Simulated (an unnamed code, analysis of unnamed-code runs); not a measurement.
**How often does F try the jump in BaPdF4 (I4/mcm)?**

Aim: the prefactor of a hop in BaPdF4 (I4/mcm) (V_F hop (3.1 Å), charge +1) from the modes of the moving atom at the start and at the top of a path found beforehand. Model: a cell of 48 host atoms with 1 F taken out.

Method: plane-wave PAW DFT, r2SCAN; finite-difference force constants of the moving atom alone, in the unnamed code.

**1. The structure**

The cell holds 47 atoms: 8 Ba, 8 Pd and 31 F. Its edges and angles: a = 8.742 Å, b = 8.742 Å, c = 10.879 Å, α = 90.0°, β = 90.0°, γ = 90.0°. It derives from BaPdF4 (space group I4/mcm). Nearest the centre at fractional (0.500, 0.750, 0.250): F20 at 1.48 Å, Ba3 at 2.28 Å, Ba8 at 2.28 Å, F37 at 2.83 Å, F41 at 2.83 Å, F31 at 2.88 Å, F47 at 2.88 Å, Pd12 at 3.44 Å. The cell carries charge +1.

The cell's shortest repeat is 8.7 Å.

**2. Vibrations of the moving atom at the start point**

Harmonic transition-state theory takes the prefactor from the modes at the minimum and at the top. Only the moving atom is displaced, by 0.02 Å, which takes six displaced runs and a reference; the host's atoms are held.

The input, qp1.start.modes/input.yaml:

```yaml
crystal:
  lattice:
    - [6.18121815, 6.18121815, 0.0]
    - [-6.18121815, 6.18121815, 0.0]
    - [0.0, 0.0, 10.87948385]
  atoms:
    - { symbol: Ba, position: [-0.0040107, 0.0003173, 0.75228487] }
    - { symbol: Ba, position: [0.00364873, 0.49795698, 0.25046608] }
    - { symbol: Ba, position: [0.5097451, 0.00995805, 0.23896788] }
    - { symbol: Ba, position: [0.49781276, 0.49865657, 0.75231799] }
    - { symbol: Ba, position: [0.00355914, 0.00172237, 0.25033933] }
    - { symbol: Ba, position: [-0.00391013, 0.49907296, 0.75231396] }
    - { symbol: Ba, position: [0.49779429, 0.00107445, 0.75241489] }
    - { symbol: Ba, position: [0.50978822, 0.48974942, 0.23929554] }
    - { symbol: Pd, position: [0.25594108, 0.2495669, 0.49882359] }
    - { symbol: Pd, position: [0.25127649, 0.74975123, 0.00358899] }
    - { symbol: Pd, position: [0.75343212, 0.24991976, -0.00260677] }
    - { symbol: Pd, position: [0.74412588, 0.74983949, 0.49795554] }
    - { symbol: Pd, position: [0.24809896, 0.24975941, -0.00187944] }
    - { symbol: Pd, position: [0.24537595, 0.75006473, 0.50331484] }
    - { symbol: Pd, position: [0.75103493, 0.24976626, 0.50024103] }
    - { symbol: Pd, position: [0.74879592, 0.74979413, 0.00355213] }
    - { symbol: F, position: [0.09479574, 0.24986532, 0.13166009] }
    - { symbol: F, position: [0.07262999, 0.74956574, 0.62245941] }
    - { symbol: F, position: [0.58720224, 0.24981803, 0.6259472] }
    - { symbol: F, position: [0.58863114, 0.74976981, 0.13413299] }
    - { symbol: F, position: [0.08194505, 0.24964858, 0.87561245] }
    - { symbol: F, position: [0.09812358, 0.75006072, 0.36994944] }
    - { symbol: F, position: [0.5931441, 0.24974105, 0.36877146] }
    - { symbol: F, position: [0.58657594, 0.74982025, 0.87636459] }
    - { symbol: F, position: [0.40300723, 0.24985084, 0.86647848] }
    - { symbol: F, position: [0.91515347, 0.24979794, 0.37423538] }
    - { symbol: F, position: [0.90739116, 0.74972699, 0.87425194] }
    - { symbol: F, position: [0.26460684, 0.41734032, 0.37472364] }
    - { symbol: F, position: [0.24645108, 0.90987879, 0.8750023] }
    - { symbol: F, position: [0.74677624, 0.41108216, 0.87080684] }
    - { symbol: F, position: [0.74579815, 0.90983592, 0.3697441] }
    - { symbol: F, position: [0.41712797, 0.25001066, 0.12004127] }
    - { symbol: F, position: [0.39978066, 0.74995205, 0.63122617] }
    - { symbol: F, position: [0.90929842, 0.24976131, 0.62981258] }
    - { symbol: F, position: [0.91134389, 0.7497472, 0.13078278] }
    - { symbol: F, position: [0.24716312, 0.41387062, 0.62354241] }
    - { symbol: F, position: [0.25701986, 0.90822905, 0.13433497] }
    - { symbol: F, position: [0.75930582, 0.41030047, 0.12549797] }
    - { symbol: F, position: [0.74382672, 0.90961568, 0.62550252] }
    - { symbol: F, position: [0.24715074, 0.08507658, 0.62342982] }
    - { symbol: F, position: [0.2571157, 0.59137618, 0.13442922] }
    - { symbol: F, position: [0.75930706, 0.08947911, 0.12543821] }
    - { symbol: F, position: [0.74392133, 0.59012636, 0.62553423] }
    - { symbol: F, position: [0.26466702, 0.0819167, 0.37461643] }
    - { symbol: F, position: [0.24649852, 0.58952491, 0.87505895] }
    - { symbol: F, position: [0.74684103, 0.0887531, 0.87082275] }
    - { symbol: F, position: [0.74598527, 0.58977032, 0.36982118] }
  symmetry: { detect: false }
total_charge: 1
basis:
  ecutwfc: 500
  xc_grid: 2
hamiltonian:
  xc: r2scan
kpoints:
  mp_grid: { grid: [1, 1, 1] }
scf:
  occupations: { method: fixed }
  max_iter: 150
phonons:
  supercell: [1, 1, 1]
  displaced_sites: [19]
  amplitude: 0.02
```

Run with:

```bash
$ dft run input.yaml --threads 4 --pin off --max-ram 7536MiB --backend cpu --events-out ev --progress --plain --runs-dir out
```

Numbers of over 12 decimals in the logs are rounded to 6 here.

The log of the run:

```text
[... repeated set-up lines and file paths are left out, and long positions are rounded to six places ...]
Warning: basis.xc_grid 2: finite-displacement phonons take 5 at the least, and a number is run as typed, so the frequencies can be off [figures from the program's tests cut]
Engine: dft, x86_64-unknown-linux-gnu
Pseudopotentials: kind: paw
Pseudopotential: Ba, paw, valence charge 10, recommended cutoff 500 eV (meta_gga), Ba.paw
Pseudopotential: Pd, paw, valence charge 18, recommended cutoff 500 eV (meta_gga), Pd.paw
Pseudopotential: F, paw, valence charge 7, recommended cutoff 500 eV (meta_gga), F.paw
Functional definition: r2SCAN
  parameter k0 = 0.174
  parameter k1 = 0.065
  parameter a1 = 4.9479
  exchange = r2scan_x(k0 = k0, k1 = k1, a1 = a1)
  correlation = r2scan_c
Crystal: 47 atoms, lattice volume = 831.355 Å³
Basis set: ecut = 500 eV, 21055 PW (Γ), exchange–correlation on 128×128×160 points (8 copies of the dense FFT grid, shifted against one another)
Bands: 267, of which v1, the nominal top of the filled ones, is band 220 counted from 1 (219 counted from 0)
Symmetry: 1 space group operations
k-points: 1
Non-local potential: Ba, projectors of the file, l = 0: 3, l = 1: 2, l = 2: 2, l = 3: 2
Non-local potential: Pd, projectors of the file, l = 0: 2, l = 1: 2, l = 2: 2, l = 3: 1
Non-local potential: F, projectors of the file, l = 0: 2, l = 1: 2, l = 2: 1
PAW form: soft (Blöchl's): semilocal exchange-correlation on the pseudo side does not see the compensation charge
PAW frozen core: Ba, regenerated for the run's functional (the file was generated under x = pbe(κ = 0.804, μ = 0.219515), c = pbe(β = 0.066725))
PAW frozen core: Pd, regenerated for the run's functional (the file was generated under x = pbe(κ = 0.804, μ = 0.219515), c = pbe(β = 0.066725))
PAW frozen core: F, regenerated for the run's functional (the file was generated under x = pbe(κ = 0.804, μ = 0.219515), c = pbe(β = 0.066725))
PAW one-centre angular grid: Ba, 302 points (default); XC on 160 Gauss nodes
PAW one-centre angular grid: Pd, 590 points (default); XC on 160 Gauss nodes
PAW one-centre angular grid: F, 302 points (default); XC on 160 Gauss nodes
Initial density: superposition of atomic densities (neutral atoms scaled as one to the charged cell's electrons: chi_scale 0, normalization atom), corrected by the library's trained network
Initial wavefunctions: pseudopotential atomic-orbital guess
Functional: x = r2scan, c = r2scan; τ floored in thin density (d = 2e-4 eV/Å³)
SCF iter   1: F=—  HF=-128750.970002 eV  |F-HF|=—  |Δ(HF+E_count)|=         —  Δρ=1.83e-2  dr2=2.56e0  dr2_τ=1.96e0  ethr=1.77e-3  ⟨swp⟩=5.0  Hψ=879  notcnv=0  defer=44
preconditioner: auto → Resta (q_TF=auto, 2.454 Å⁻¹)  ε∞=3.7  [insulator: Δε(μ)=1.148 eV  Ē_g=15.193 eV  n_scr=220 (ndim 8)  ℏωp=25.0 eV  f_vac=0.143  ε∞_Penn≈3.7]
SCF iter   2: F=—  HF=-128751.198677 eV  |F-HF|=—  |Δ(HF+E_count)|=   2.29e-1  Δρ=6.43e-3  dr2=2.81e-1  dr2_τ=5.26e-2  ethr=5.83e-4  ⟨swp⟩=3.0  Hψ=422  notcnv=0  defer=44
SCF iter   3: F=—  HF=-128751.169729 eV  |F-HF|=—  |Δ(HF+E_count)|=   2.89e-2  Δρ=2.99e-3  dr2=9.44e-2  dr2_τ=5.51e-3  ethr=6.39e-5  ⟨swp⟩=2.0  Hψ=441  notcnv=0  defer=45
SCF iter   4: F=—  HF=-128751.151371 eV  |F-HF|=—  |Δ(HF+E_count)|=   1.84e-2  Δρ=1.55e-3  dr2=1.94e-2  dr2_τ=1.97e-3  ethr=2.15e-5  ⟨swp⟩=3.0  Hψ=491  notcnv=0  defer=45
SCF iter   5: F=—  HF=-128751.148205 eV  |F-HF|=—  |Δ(HF+E_count)|=   3.17e-3  Δρ=5.43e-4  dr2=2.49e-3  dr2_τ=1.96e-4  ethr=4.40e-6  ⟨swp⟩=3.0  Hψ=451  notcnv=0  defer=45
SCF iter   6: F=—  HF=-128751.148544 eV  |F-HF|=—  |Δ(HF+E_count)|=   3.38e-4  Δρ=3.79e-4  dr2=1.03e-3  dr2_τ=1.06e-4  ethr=5.66e-7  ⟨swp⟩=2.0  Hψ=442  notcnv=0  defer=44
SCF iter   7: F=—  HF=-128751.148442 eV  |F-HF|=—  |Δ(HF+E_count)|=   1.02e-4  Δρ=8.86e-5  dr2=7.62e-5  dr2_τ=5.32e-6  ethr=2.33e-7  ⟨swp⟩=2.0  Hψ=439  notcnv=0  defer=40
SCF iter   8: F=—  HF=-128751.148436 eV  |F-HF|=—  |Δ(HF+E_count)|=   6.04e-6  Δρ=6.63e-5  dr2=3.63e-5  dr2_τ=3.00e-6  ethr=1.73e-8  ⟨swp⟩=2.0  Hψ=448  notcnv=0  defer=39
SCF iter   9: F=—  HF=-128751.149651 eV  |F-HF|=—  |Δ(HF+E_count)|=   1.22e-3  Δρ=1.60e-5  dr2=2.39e-6  dr2_τ=2.19e-7  ethr=8.24e-9  ⟨swp⟩=2.0  Hψ=445  notcnv=0  defer=39
SCF iter  10: F=—  HF=-128751.149652 eV  |F-HF|=—  |Δ(HF+E_count)|=   1.22e-6  Δρ=7.10e-6  dr2=4.29e-7  dr2_τ=3.32e-8  ethr=5.43e-10  ⟨swp⟩=2.0  Hψ=405  notcnv=0  defer=39
[...]
SCF 1 converged in 14 iterations: F = -128751.149652 eV  dr2 = 5.47e-10
  greatest PAW one-centre occupation: 1.003 electrons in one spin orbital (limit 2), on the Pd atom at site 13 (counted from 0), in its partial waves of l = 0
Initial density: handed on by an earlier stage of this run
Initial wavefunctions: those handed on with the density
[...]
SCF 2 converged in 2 iterations: F = -128751.149652 eV  dr2 = 1.55e-10
[...]
SCF 3 converged in 10 iterations: F = -128751.148444 eV  dr2 = 3.75e-11
[...]
SCF 4 converged in 7 iterations: F = -128751.148576 eV  dr2 = 5.77e-11
[...]
SCF 5 converged in 10 iterations: F = -128751.148464 eV  dr2 = 3.76e-11
[...]
SCF 6 converged in 7 iterations: F = -128751.148556 eV  dr2 = 5.73e-11
[...]
SCF 7 converged in 10 iterations: F = -128751.148303 eV  dr2 = 6.43e-11
[...]
SCF 8 converged in 7 iterations: F = -128751.147942 eV  dr2 = 8.66e-11
the harmonic batch is solved at displacements of 0.01 Å and a dr2 threshold of 1.0e-9 eV too, to whose constants those of the typed 0.02 Å and 1.0e-9 eV are held (scf.occupations.method, Limitations)
[...]
SCF 9 converged in 14 iterations: F = -128751.149652 eV  dr2 = 5.47e-10
[...]
SCF 10 converged in 2 iterations: F = -128751.149652 eV  dr2 = 1.55e-10
Initial wavefunctions: pseudopotential atomic-orbital guess (no wavefunctions were taken with the density)
[...]
SCF 11 converged in 9 iterations: F = -128751.149333 eV  dr2 = 4.94e-11
[...]
SCF 12 converged in 9 iterations: F = -128751.149400 eV  dr2 = 4.91e-11
[...]
SCF 13 converged in 9 iterations: F = -128751.149343 eV  dr2 = 4.95e-11
[...]
SCF 14 converged in 9 iterations: F = -128751.149390 eV  dr2 = 4.92e-11
[...]
SCF 15 converged in 10 iterations: F = -128751.149349 eV  dr2 = 1.57e-11
[...]
SCF iter   1: F=—  HF=-128751.147994 eV  |F-HF|=—  |Δ(HF+E_count)|=         —  Δρ=1.45e-4  dr2=7.25e-5  dr2_τ=7.99e-6  ethr=1.26e-7  ⟨swp⟩=3.0  Hψ=1571  notcnv=0  defer=45
SCF iter   2: F=—  HF=-128751.148007 eV  |F-HF|=—  |Δ(HF+E_count)|=   1.32e-5  Δρ=6.87e-5  dr2=1.58e-5  dr2_τ=2.01e-6  ethr=1.65e-8  ⟨swp⟩=2.0  Hψ=428  notcnv=0  defer=45
SCF iter   3: F=—  HF=-128751.149191 eV  |F-HF|=—  |Δ(HF+E_count)|=   1.18e-3  Δρ=2.18e-5  dr2=4.14e-6  dr2_τ=3.39e-7  ethr=3.60e-9  ⟨swp⟩=2.0  Hψ=442  notcnv=0  defer=39
SCF iter   4: F=—  HF=-128751.149191 eV  |F-HF|=—  |Δ(HF+E_count)|=   5.13e-7  Δρ=6.68e-6  dr2=4.48e-7  dr2_τ=2.28e-8  ethr=9.41e-10  ⟨swp⟩=2.0  Hψ=402  notcnv=0  defer=39
SCF iter   5: F=—  HF=-128751.149191 eV  |F-HF|=—  |Δ(HF+E_count)|=   3.00e-8  Δρ=3.82e-6  dr2=1.21e-7  dr2_τ=1.06e-8  ethr=1.02e-10  ⟨swp⟩=2.0  Hψ=448  notcnv=0  defer=39
SCF iter   6: F=—  HF=-128751.149191 eV  |F-HF|=—  |Δ(HF+E_count)|=   8.19e-9  Δρ=1.88e-6  dr2=2.72e-8  dr2_τ=2.61e-9  ethr=2.76e-11  ⟨swp⟩=2.0  Hψ=448  notcnv=0  defer=39
SCF iter   7: F=—  HF=-128751.149191 eV  |F-HF|=—  |Δ(HF+E_count)|=  3.49e-10  Δρ=5.87e-7  dr2=2.74e-9  dr2_τ=3.09e-10  ethr=6.17e-12  ⟨swp⟩=2.0  Hψ=447  notcnv=0  defer=39
SCF iter   8: F=—  HF=-128751.149191 eV  |F-HF|=—  |Δ(HF+E_count)|=  5.09e-10  Δρ=2.38e-7  dr2=5.15e-10  dr2_τ=4.85e-11  ethr=1.00e-12  ⟨swp⟩=2.0  Hψ=442  notcnv=0  defer=39
SCF iter   9: F=—  HF=-128751.149191 eV  |F-HF|=—  |Δ(HF+E_count)|=  1.16e-10  Δρ=1.20e-7  dr2=1.16e-10  dr2_τ=1.08e-11  ethr=1.00e-12  ⟨swp⟩=4.0  Hψ=931  notcnv=0
SCF iter  10: F=-128751.149191 eV  HF=-128751.149191 eV  |F-HF|=4.37e-11  |Δ(HF+E_count)|=  1.46e-11  Δρ=4.43e-8  dr2=1.60e-11  dr2_τ=1.43e-12  ethr=1.00e-12  ⟨swp⟩=4.0  Hψ=907  notcnv=0
SCF 16 converged in 10 iterations: F = -128751.149191 eV  dr2 = 1.60e-11
the harmonic batch's force constants are those of the typed 0.02 Å and are borne out by those of 0.01 Å (scf.occupations.method, Limitations); [...]
SCF converged after 2 iterations
Free energy (F): -128751.149652 eV
Harris-Foulkes:  -128751.149652 eV  (|F-HF|=8.73e-11)
Internal energy: -128751.149652 eV  (E = F + TS)
E sigma→0 (E₀):  -128751.149652 eV
Fermi energy:    5.412191 eV
--- Per-component energies (eV) ---
  E_band       = -4687.142474
  E_kinetic    = 11870.695302
  E_local      = -48666.016205  (includes V_loc(G=0)·N_el)
  E_nonlocal   = 4457.209749
  E_hartree    = 19499.240166
  E_xc         = -4977.192210
  E_vxc        = -6610.877736  (∫ρ·V_xc dr)
  E_paw        = -78471.328410  (= ΣΔE_a)
  E_vpaw       = -5192.502312  (= ΣTr[D̂ρ^β])
  E_aug_tail   = 0.033604  (compensation charges beyond the density's cutoff)
  E_vtau       = 455.835353  (kinetic-family band-sum trace: ∫τ·v_τ [+ j·A + Jᵃ·Aᵃ] dr)
  E_ewald      = -32459.765146
  E_core_change = -4.026503  (= ΣΔE_core)
  E_smearing   = -0.000000  (= −TS)
  E_closure    = -0.000000  (closes the sum)
  E_deformation_potential = 13.544036  (in the stress; not in F)
  Σ components = -128751.149652   (vs F -128751.149652, Δ=0.00e0)
--- Forces (eV/Å), atoms counted from 1 ---
  atom   1  Ba    -0.00253982     0.00177079     0.00250546
  atom   2  Ba    -0.00095360    -0.00199204     0.00139519
  atom   3  Ba    -0.00506347    -0.00496960    -0.00506335
  [... 4 atoms left out ...]
  atom   8  Ba    -0.00535367    -0.00600416    -0.00883699
  [... 1 atom left out ...]
  atom  10  Pd     0.00100179    -0.00218048     0.00917415
  [... 1 atom left out ...]
  atom  12  Pd     0.00678400     0.00982765    -0.00384424
  [... 3 atoms left out ...]
  atom  16  Pd     0.00424740     0.00097006    -0.00173368
  [... 3 atoms left out ...]
  atom  20  F     -0.00335027    -0.00235179     0.00755795
  [... 10 atoms left out ...]
  atom  31  F      0.00252732    -0.00306639     0.00577112
  [... 5 atoms left out ...]
  atom  37  F      0.00063633     0.00252182    -0.00420289
  [... 3 atoms left out ...]
  atom  41  F      0.00172362     0.00102479    -0.00393658
  [... 5 atoms left out ...]
  atom  47  F     -0.00336049     0.00206392     0.00593261
  max |Σ_I F_I| component: 2.17e-3 eV/Å
--- Band table (eV) ---
  k-point 0: bands = ["-81.1900", "-80.8236", "-80.5540", "-80.4999", [... 259 left out ...] "13.8107", "13.8989", "13.9006", "13.9657"]
--- Phonons: 6 displaced members + reference (amplitude 0.02 Å, Σ member SCF iterations 51) ---
  symmetry images taken by strict's conditions (phonons.symmetry_images: auto; settled by no image being taken that strict refuses)
  force constants formed among 1 of 47 sites (F 19); the other 46 at rest. The modes move the named sites alone.
  the frequencies, the zero-point energy and the sums are of the block with the acoustic sum rule laid on its rows. Row sums over every site: 2.5e-2 eV/Å² at the most
  transpose residual: 1.8e-3 eV/Å²
  largest component of a force at the reference: 7.6e-3 eV/Å on a named site, 1.6e-2 eV/Å on a site at rest
  frequencies among the named sites at Γ of the cell (cm⁻¹): 181.97 244.75 425.22
  unstable modes among the named sites: 0
  frequencies as built, with no sum rule (cm⁻¹): 182.21 244.58 424.34
  zero-point energy: 0.052814 eV/cell   skipped modes (ω ≤ 0): 0
  not written: the harmonic force-constant file, the file of eigenvectors (these modes' are written with the force constants), the density of states and the dispersion, which are of every site
```

Elapsed: 1.7 min, on 4 threads of Intel Xeon Platinum 8488C (Sapphire Rapids), shared host; peak memory 1.4 GiB; 6.3 min of CPU time.

This step gave:

```
free energy                : -128751.1497 eV
frequencies of moving atom : 182.0, 244.7, 425.2 cm⁻¹ (negative: imaginary)
```

The three modes are 182, 245 and 425 cm⁻¹: all real, a minimum for this atom with the others held.

(Continued in part 2 of 2.)

[Logs are printed without paths, hosts, clocks, repeated set-up lines and the standing remarks that a program may print on its own settings, such as how far it seeks lower states.]

[Hosts, paths, dates, database ids (printed as entryN), source tags and the programs' standing remarks are cut or masked in the printed files.]
